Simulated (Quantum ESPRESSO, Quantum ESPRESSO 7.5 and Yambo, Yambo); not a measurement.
## CaS (Oldhamite): G0W0 with Yambo, start to end

Wanted: ground state, empty states, screening and self-energy for CaS (Oldhamite).

Calculated with Quantum ESPRESSO 7.5 and Yambo 5.3.0; PBE and many-body steps on it, plane waves.

The database entry behind the starting cell differs from later determinations by our own check (0.1 to 0.3 % short, probably kX units), so it need not match the best structure at ambient conditions.

**1. The structure**

It takes space group Fm-3m (No. 225, cubic). Conventional cell: a = 5.686 Å, b = 5.686 Å, c = 5.686 Å, α = 90.00°, β = 90.00°, γ = 90.00°. Nearest to Ca lie 6 S at 2.84 Å. Nearest to S lie 6 Ca at 2.84 Å. Farther neighbours and most contacts between anions are not listed.

The cell and positions come from the Crystallography Open Database and are kept as given unless a step says otherwise.

**2. Ground state**

This step: Quantum ESPRESSO 7.5; DFT, PBE, plane waves, norm-conserving pseudopotentials.

The ground-state density comes first.

pw.in

```
&control
  calculation = 'scf'
  prefix = 'x'
  outdir = 'o'
  pseudo_dir = 'pseudo'
/
&system
  ibrav = 0
  nat = 2
  ntyp = 2
  ecutwfc = 56.0
  nbnd = 13
  force_symmorphic = .true.
/
&electrons
  conv_thr = 1e-10
  electron_maxstep = 80
  mixing_beta = 0.5
/
ATOMIC_SPECIES
  Ca 40.078 Ca.upf
  S 32.06 S.upf
CELL_PARAMETERS angstrom
  -0.0000000000 2.8430000000 2.8430000000
  2.8430000000 0.0000000000 2.8430000000
  2.8430000000 2.8430000000 0.0000000000
ATOMIC_POSITIONS crystal
  Ca 0.0000000000 0.0000000000 0.0000000000
  S 0.5000000000 0.5000000000 0.5000000000
K_POINTS automatic
  6 6 6 0 0 0
```

Run with:

```bash
OMP_NUM_THREADS=1 mpirun -n 4 pw.x -nk 4 -in pw.in > pw.out
```

Output:

```text
Program PWSCF v.7.5 starts

     This program is part of the open-source Quantum ESPRESSO suite
     for quantum simulation of materials; please cite
         "P. Giannozzi et al., J. Phys.:Condens. Matter 21 395502 (2009);
         "P. Giannozzi et al., J. Phys.:Condens. Matter 29 465901 (2017);
         "P. Giannozzi et al., J. Chem. Phys. 152 154105 (2020);
     in publications or presentations arising from this work. More details at
     Message from routine setup:
     using ibrav=0 with symmetry is DISCOURAGED, use correct ibrav instead

     G-vector sticks info

     bravais-lattice index     =            0
     lattice parameter (alat)  =       7.5979  a.u.
     unit-cell volume          =     310.1396 (a.u.)^3
     number of atoms/cell      =            2
     number of atomic types    =            2
     number of electrons       =        16.00
     number of Kohn-Sham states=           13
     kinetic-energy cutoff     =      56.0000  Ry
     charge density cutoff     =     224.0000  Ry
     scf convergence threshold =      1.0E-10
     mixing beta               =       0.5000
     number of iterations used =            8  plain     mixing
     Exchange-correlation= PBE
                           (   1   4   3   4   0   0   0)

     celldm(1)=   7.597850  celldm(2)=   0.000000  celldm(3)=   0.000000
     celldm(4)=   0.000000  celldm(5)=   0.000000  celldm(6)=   0.000000

     crystal axes: (cart. coord. in units of alat)
               a(1) = (  -0.000000   0.707107   0.707107 )
               a(2) = (   0.707107   0.000000   0.707107 )
               a(3) = (   0.707107   0.707107   0.000000 )

     reciprocal axes: (cart. coord. in units 2 pi/alat)
               b(1) = ( -0.707107  0.707107  0.707107 )
               b(2) = (  0.707107 -0.707107  0.707107 )
               b(3) = (  0.707107  0.707107 -0.707107 )
     Pseudo is Norm-conserving + core correction, Zval = 10.0
     Generated using ONCVPSP code by D. R. Hamann
     Using radial grid of 1766 points,  6 beta functions with:
     Pseudo is Norm-conserving + core correction, Zval =  6.0
     Generated using ONCVPSP code by D. R. Hamann
     Using radial grid of 1146 points,  6 beta functions with:
     Ca               10.00    40.07800     Ca( 1.00)
     S                 6.00    32.06000     S ( 1.00)

     48 Sym. Ops., with inversion, found

   Cartesian axes

     site n.     atom                  positions (alat units)
         1        Ca     tau(   1) = (   0.0000000   0.0000000   0.0000000  )
         2        S      tau(   2) = (   0.7071068   0.7071068   0.7071068  )

     number of k points=    16
                       cart. coord. in units 2pi/alat
        k(    1) = (   0.0000000   0.0000000   0.0000000), wk =   0.0092593
        k(    2) = (   0.1178511   0.1178511  -0.1178511), wk =   0.0740741
        k(    3) = (   0.2357023   0.2357023  -0.2357023), wk =   0.0740741
        k(    4) = (  -0.3535534  -0.3535534   0.3535534), wk =   0.0370370
        k(    5) = (   0.2357023   0.0000000  -0.0000000), wk =   0.0555556
        k(    6) = (   0.3535534   0.1178511  -0.1178511), wk =   0.2222222
        k(    7) = (  -0.2357023  -0.4714045   0.4714045), wk =   0.2222222
        k(    8) = (  -0.1178511  -0.3535534   0.3535534), wk =   0.2222222
        k(    9) = (   0.0000000  -0.2357023   0.2357023), wk =   0.1111111
        k(   10) = (   0.4714045   0.0000000  -0.0000000), wk =   0.0555556
     [... 4 further rows ...]
        k(   15) = (  -0.1178511  -0.3535534   0.5892557), wk =   0.2222222
        k(   16) = (  -0.7071068   0.2357023   0.0000000), wk =   0.1111111

     Dense  grid:    17477 G-vectors     FFT dimensions: (  40,  40,  40)

     Initial potential from superposition of free atoms

     starting charge      15.9950, renormalised to      16.0000
     Starting wfcs are    9 randomized atomic wfcs +    4 random wfcs

     per-process dynamical memory:    18.8 Mb

     Self-consistent Calculation

     iteration #  1     ecut=    56.00 Ry     beta= 0.50

     Threshold (ethr) on eigenvalues was too large:
     Diagonalizing with lowered threshold

     total energy              =     -99.79978932 Ry
     estimated scf accuracy    <       0.07258616 Ry

     iteration #  2     ecut=    56.00 Ry     beta= 0.50

     total energy              =     -99.81481625 Ry
     estimated scf accuracy    <       0.00497535 Ry

     iteration #  3     ecut=    56.00 Ry     beta= 0.50

     total energy              =     -99.81598945 Ry
     estimated scf accuracy    <       0.00104418 Ry

     iteration #  4     ecut=    56.00 Ry     beta= 0.50

     total energy              =     -99.81605681 Ry
     estimated scf accuracy    <       0.00005535 Ry

     iteration #  5     ecut=    56.00 Ry     beta= 0.50

     total energy              =     -99.81607126 Ry
     estimated scf accuracy    <       0.00000612 Ry

     iteration #  6     ecut=    56.00 Ry     beta= 0.50

     total energy              =     -99.81607102 Ry
     estimated scf accuracy    <       0.00001055 Ry

     iteration #  7     ecut=    56.00 Ry     beta= 0.50

     total energy              =     -99.81607414 Ry
     estimated scf accuracy    <       0.00000083 Ry

     iteration #  8     ecut=    56.00 Ry     beta= 0.50

     total energy              =     -99.81607424 Ry
     estimated scf accuracy    <       0.00000005 Ry

     iteration #  9     ecut=    56.00 Ry     beta= 0.50

     total energy              =     -99.81607425 Ry
     estimated scf accuracy    <          1.2E-09 Ry

     iteration # 10     ecut=    56.00 Ry     beta= 0.50

     total energy              =     -99.81607425 Ry
     estimated scf accuracy    <          4.7E-10 Ry

     iteration # 11     ecut=    56.00 Ry     beta= 0.50

     End of self-consistent calculation

          k = 0.0000 0.0000 0.0000 (  2133 PWs)   bands (ev):

   -33.1249 -14.0988 -14.0988 -14.0988  -5.2458   6.0893   6.0893   6.0893
    10.2521  10.2521  10.2521  10.2720  10.8440

          k = 0.1179 0.1179-0.1179 (  2181 PWs)   bands (ev):

   -33.1226 -14.1423 -14.1022 -14.1022  -5.0593   5.0445   5.7210   5.7210
    10.2673  10.6413  10.6413  11.4965  11.5458

          k = 0.2357 0.2357-0.2357 (  2181 PWs)   bands (ev):

   -33.1168 -14.2267 -14.1088 -14.1088  -4.6546   3.5943   5.1591   5.1591
    10.6312  11.5725  11.5725  12.7799  13.0616

          k =-0.3536-0.3536 0.3536 (  2186 PWs)   bands (ev):

     [... further k-points ...]

     highest occupied, lowest unoccupied level (ev):     6.0893    8.4427

!    total energy              =     -99.81607425 Ry
     estimated scf accuracy    <          7.9E-11 Ry

     The total energy is the sum of the following terms:
     one-electron contribution =     -27.27861282 Ry
     hartree contribution      =      18.83742880 Ry
     xc contribution           =     -21.17382928 Ry
     ewald contribution        =     -70.20106095 Ry

     convergence has been achieved in  11 iterations

     XML data file, charge density, pseudopotentials, collected wavefunctions

=------------------------------------------------------------------------------=
   JOB DONE.
=------------------------------------------------------------------------------=
```

The job ended after 5.8 s (4 MPI ranks of Intel Xeon Platinum 8259CL at 2.50GHz (Skylake/Cascade Lake), shared host; peak memory 0.24 GiB; 22 s of CPU time).

Numbers from this step:

| Quantity | Value |
| --- | --- |
| total energy | -1358.0669 eV |
| gap | 2.353 eV |
| k of the valence top | 0, 0, 0 |
| k of the conduction bottom | 0, -0.5, -0.5 |
| least direct gap | 3.162 eV |

The gap is indirect, with the least direct gap 0.81 eV higher.

**3. Bands along the symmetry lines**

The cheap functional maps the bands first; the places of the edges decide which points the dearer methods must see.

pw.in

```
&control
  calculation = 'bands'
  prefix = 'x'
  outdir = 'o'
  pseudo_dir = 'pseudo'
/
&system
  ibrav = 0
  nat = 2
  ntyp = 2
  ecutwfc = 56.0
  nbnd = 14
  force_symmorphic = .true.
/
&electrons
  conv_thr = 1e-9
  electron_maxstep = 80
  diago_full_acc = .true.
  diago_thr_init = 5e-6
/
ATOMIC_SPECIES
  Ca 40.078 Ca.upf
  S 32.06 S.upf
CELL_PARAMETERS angstrom
  -0.0000000000 2.8430000000 2.8430000000
  2.8430000000 0.0000000000 2.8430000000
  2.8430000000 2.8430000000 0.0000000000
ATOMIC_POSITIONS crystal
  Ca 0.0000000000 0.0000000000 0.0000000000
  S 0.5000000000 0.5000000000 0.5000000000
K_POINTS crystal
  50
  0.00000000 0.00000000 0.00000000 1
  0.06250000 0.00000000 0.06250000 1
  0.12500000 0.00000000 0.12500000 1
  0.18750000 0.00000000 0.18750000 1
  0.25000000 0.00000000 0.25000000 1
  0.31250000 0.00000000 0.31250000 1
  0.37500000 0.00000000 0.37500000 1
  0.43750000 0.00000000 0.43750000 1
  0.50000000 0.00000000 0.50000000 1
  0.51562500 0.03125000 0.51562500 1
  0.53125000 0.06250000 0.53125000 1
  0.54687500 0.09375000 0.54687500 1
  0.56250000 0.12500000 0.56250000 1
  0.57812500 0.15625000 0.57812500 1
  0.59375000 0.18750000 0.59375000 1
  0.60937500 0.21875000 0.60937500 1
  0.62500000 0.25000000 0.62500000 1
  0.37500000 0.37500000 0.75000000 1
  0.32812500 0.32812500 0.65625000 1
  0.28125000 0.28125000 0.56250000 1
  0.23437500 0.23437500 0.46875000 1
  0.18750000 0.18750000 0.37500000 1
  0.14062500 0.14062500 0.28125000 1
  0.09375000 0.09375000 0.18750000 1
  0.04687500 0.04687500 0.09375000 1
  0.00000000 0.00000000 0.00000000 1
  0.06250000 0.06250000 0.06250000 1
  0.12500000 0.12500000 0.12500000 1
  0.18750000 0.18750000 0.18750000 1
  0.25000000 0.25000000 0.25000000 1
  0.31250000 0.31250000 0.31250000 1
  0.37500000 0.37500000 0.37500000 1
  0.43750000 0.43750000 0.43750000 1
  0.50000000 0.50000000 0.50000000 1
  0.50000000 0.46875000 0.53125000 1
  0.50000000 0.43750000 0.56250000 1
  0.50000000 0.40625000 0.59375000 1
  0.50000000 0.37500000 0.62500000 1
  0.50000000 0.34375000 0.65625000 1
  0.50000000 0.31250000 0.68750000 1
  0.50000000 0.28125000 0.71875000 1
  0.50000000 0.25000000 0.75000000 1
  0.50000000 0.21875000 0.71875000 1
  0.50000000 0.18750000 0.68750000 1
  0.50000000 0.15625000 0.65625000 1
  0.50000000 0.12500000 0.62500000 1
  0.50000000 0.09375000 0.59375000 1
  0.50000000 0.06250000 0.56250000 1
  0.50000000 0.03125000 0.53125000 1
  0.50000000 0.00000000 0.50000000 1
```

Output:

```text
[banner, memory and clock lines left out]
Program PWSCF v.7.5 starts

     Atomic positions and unit cell read from directory:
     o/x.save/

     Message from routine setup:
     using ibrav=0 with symmetry is DISCOURAGED, use correct ibrav instead

     G-vector sticks info

     bravais-lattice index     =            0
     lattice parameter (alat)  =       7.5979  a.u.
     unit-cell volume          =     310.1396 (a.u.)^3
     number of atoms/cell      =            2
     number of atomic types    =            2
     number of electrons       =        16.00
     number of Kohn-Sham states=           14
     kinetic-energy cutoff     =      56.0000  Ry
     charge density cutoff     =     224.0000  Ry
     Exchange-correlation= PBE
                           (   1   4   3   4   0   0   0)

     celldm(1)=   7.597850  celldm(2)=   0.000000  celldm(3)=   0.000000
     celldm(4)=   0.000000  celldm(5)=   0.000000  celldm(6)=   0.000000

     crystal axes: (cart. coord. in units of alat)
               a(1) = (  -0.000000   0.707107   0.707107 )
               a(2) = (   0.707107   0.000000   0.707107 )
               a(3) = (   0.707107   0.707107   0.000000 )

     reciprocal axes: (cart. coord. in units 2 pi/alat)
               b(1) = ( -0.707107  0.707107  0.707107 )
               b(2) = (  0.707107 -0.707107  0.707107 )
               b(3) = (  0.707107  0.707107 -0.707107 )
     Pseudo is Norm-conserving + core correction, Zval = 10.0
     Generated using ONCVPSP code by D. R. Hamann
     Using radial grid of 1766 points,  6 beta functions with:
     Pseudo is Norm-conserving + core correction, Zval =  6.0
     Generated using ONCVPSP code by D. R. Hamann
     Using radial grid of 1146 points,  6 beta functions with:
     Ca               10.00    40.07800     Ca( 1.00)
     S                 6.00    32.06000     S ( 1.00)

     48 Sym. Ops., with inversion, found

   Cartesian axes

     site n.     atom                  positions (alat units)
         1        Ca     tau(   1) = (   0.0000000   0.0000000   0.0000000  )
         2        S      tau(   2) = (   0.7071068   0.7071068   0.7071068  )

     number of k points=    50
                       cart. coord. in units 2pi/alat
        k(    1) = (   0.0000000   0.0000000   0.0000000), wk =   0.0400000
        k(    2) = (   0.0000000   0.0883883   0.0000000), wk =   0.0400000
        k(    3) = (   0.0000000   0.1767767   0.0000000), wk =   0.0400000
[...]
[... 38 further rows ...]
        k(   49) = (   0.0441942   0.7071068   0.0000000), wk =   0.0400000
        k(   50) = (   0.0000000   0.7071068   0.0000000), wk =   0.0400000

     Dense  grid:    17477 G-vectors     FFT dimensions: (  40,  40,  40)

     The potential is recalculated from file :
     o/x.save/charge-density

     Starting wfcs are    9 randomized atomic wfcs +    5 random wfcs

     Band Structure Calculation

     End of band structure calculation

          k = 0.0000 0.0000 0.0000 (  2133 PWs)   bands (ev):

   -33.1249 -14.0989 -14.0989 -14.0989  -5.2457   6.0894   6.0894   6.0894
    10.2521  10.2521  10.2521  10.2720  10.8440  10.8440

          k = 0.0000 0.0884 0.0000 (  2169 PWs)   bands (ev):

   -33.1249 -14.1054 -14.1008 -14.1008  -5.2091   5.8026   6.0320   6.0320
    10.1525  10.4031  10.4031  10.4581  10.8723  11.1384

          k = 0.0000 0.1768 0.0000 (  2173 PWs)   bands (ev):

   -33.1233 -14.1229 -14.1061 -14.1061  -5.1090   5.1927   5.8886   5.8886
     9.8912  10.7025  10.8148  10.8148  10.9549  12.0719

          k =-0.0000 0.2652 0.0000 (  2193 PWs)   bands (ev):

[...]
k = 0.0000 0.4419-0.0000 (  2185 PWs)   bands (ev):

[...]
k =-0.0000 0.5303 0.0000 (  2193 PWs)   bands (ev):

[...]
k = 0.0000 0.6187-0.0000 (  2200 PWs)   bands (ev):

[...]
k = 0.4640 0.4640-0.0000 (  2193 PWs)   bands (ev):

[...]
k = 0.3315 0.3315-0.0000 (  2197 PWs)   bands (ev):

[...]
k = 0.3094 0.7071-0.0000 (  2200 PWs)   bands (ev):

[...]
k = 0.2210 0.7071-0.0000 (  2196 PWs)   bands (ev):

[...]
k = 0.1768 0.7071-0.0000 (  2206 PWs)   bands (ev):

[...]
k = 0.0442 0.7071 0.0000 (  2208 PWs)   bands (ev):

   -33.1107 -14.2222 -14.1489 -14.1486  -4.6140   3.8124   5.2477   5.2490
     8.5005  11.7209  12.1888  12.8564  12.8687  12.8830

          k = 0.0000 0.7071 0.0000 (  2200 PWs)   bands (ev):

   -33.1107 -14.2229 -14.1482 -14.1482  -4.6184   3.8048   5.2803   5.2803
     8.4427  11.6895  12.1351  12.8757  12.8827  12.8827

     XML data file, pseudopotentials, collected wavefunctions
```

Run time: 5.7 s. Hardware: 4 MPI ranks; peak memory 0.22 GiB.

This step gave:

* gap: 2.353 eV
* k of the valence top: 0, 0, 0
* k of the conduction bottom: 0.5, 0, 0.5
* least direct gap: 3.162 eV

The gap is 2.353 eV, as in the run before at this level.

The electronic bands at the labelled points (eV, zero at the top of the highest filled band; v1 is the highest filled band, c1 the lowest empty one):

| point | v4 | v3 | v2 | v1 | c1 | c2 | c3 | c4 |
| --- | --- | --- | --- | --- | --- | --- | --- | --- |
| Γ | -11.34 | 0.00 | 0.00 | 0.00 | 4.16 | 4.16 | 4.16 | 4.18 |
| halfway | -10.92 | -1.97 | -0.53 | -0.53 | 3.10 | 5.15 | 5.21 | 5.90 |
| X | -10.71 | -2.28 | -0.81 | -0.81 | 2.35 | 5.60 | 6.05 | 6.79 |
| halfway | -10.68 | -2.22 | -1.19 | -0.88 | 2.76 | 5.87 | 6.41 | 6.67 |
| U | -10.61 | -2.04 | -1.87 | -1.02 | 3.68 | 6.31 | 6.43 | 6.44 |
| jump to K | -10.61 | -2.04 | -1.87 | -1.02 | 3.68 | 6.31 | 6.43 | 6.44 |
| halfway | -10.83 | -2.10 | -0.90 | -0.89 | 4.63 | 4.96 | 5.25 | 5.84 |
| Γ | -11.34 | 0.00 | 0.00 | 0.00 | 4.16 | 4.16 | 4.16 | 4.18 |
| halfway | -10.95 | -1.83 | -0.67 | -0.67 | 4.29 | 4.97 | 4.97 | 6.18 |
| L | -10.52 | -3.10 | -1.16 | -1.16 | 5.23 | 6.07 | 6.20 | 6.20 |
| halfway | -10.56 | -2.64 | -1.50 | -1.17 | 4.99 | 5.31 | 6.45 | 6.77 |
| W | -10.59 | -1.79 | -1.79 | -1.55 | 4.83 | 4.83 | 6.01 | 6.43 |
| halfway | -10.65 | -2.16 | -1.21 | -1.20 | 3.16 | 5.83 | 6.32 | 6.60 |
| X | -10.71 | -2.28 | -0.81 | -0.81 | 2.35 | 5.60 | 6.05 | 6.79 |

The electronic bands as a text plot (rows in eV, shown from -8.0 to 4.8 only):

```
    4.5 |++++              +    ++++++++++++++++           +
    4.0 |++++                      +++++++++                +
    3.4 |    +           ++
    2.9 |     ++++     ++                                    ++
    2.4 |         +++++                                        ++
    1.8 |
    1.3 |
    0.8 |
    0.2 |*                            **
   -0.3 | ******                 *****  ****
   -0.8 |  **   ***********   *******    ** ****              ***
   -1.4 |    *         **  ***** **        *    **************
   -1.9 |     **         ***    *           *           *****
   -2.4 |       *********  *****             **       ***    ****
   -3.0 |                                      *******
   -3.5 |
   -4.0 |
   -4.5 |
   -5.1 |
   -5.6 |
   -6.1 |
   -6.7 |
   -7.2 |
   -7.7 |
         Γ           X  U|K            Γ         L        W     X
```

(Continued in part 2 of 3.)

[Paths, hosts, dates, memory and timing lines, banners, echoed tables and standing remarks are left out of the program output.]

[Logs are printed without paths, hosts, clocks, repeated set-up lines and the standing remarks that a program may print on its own settings, such as how far it seeks lower states.]

[Runs of the session that timed out or met a known fault of the program may be left out.]

[Hosts, paths, dates, database ids (printed as entryN), source tags and the programs' standing remarks are cut or masked in the printed files.]
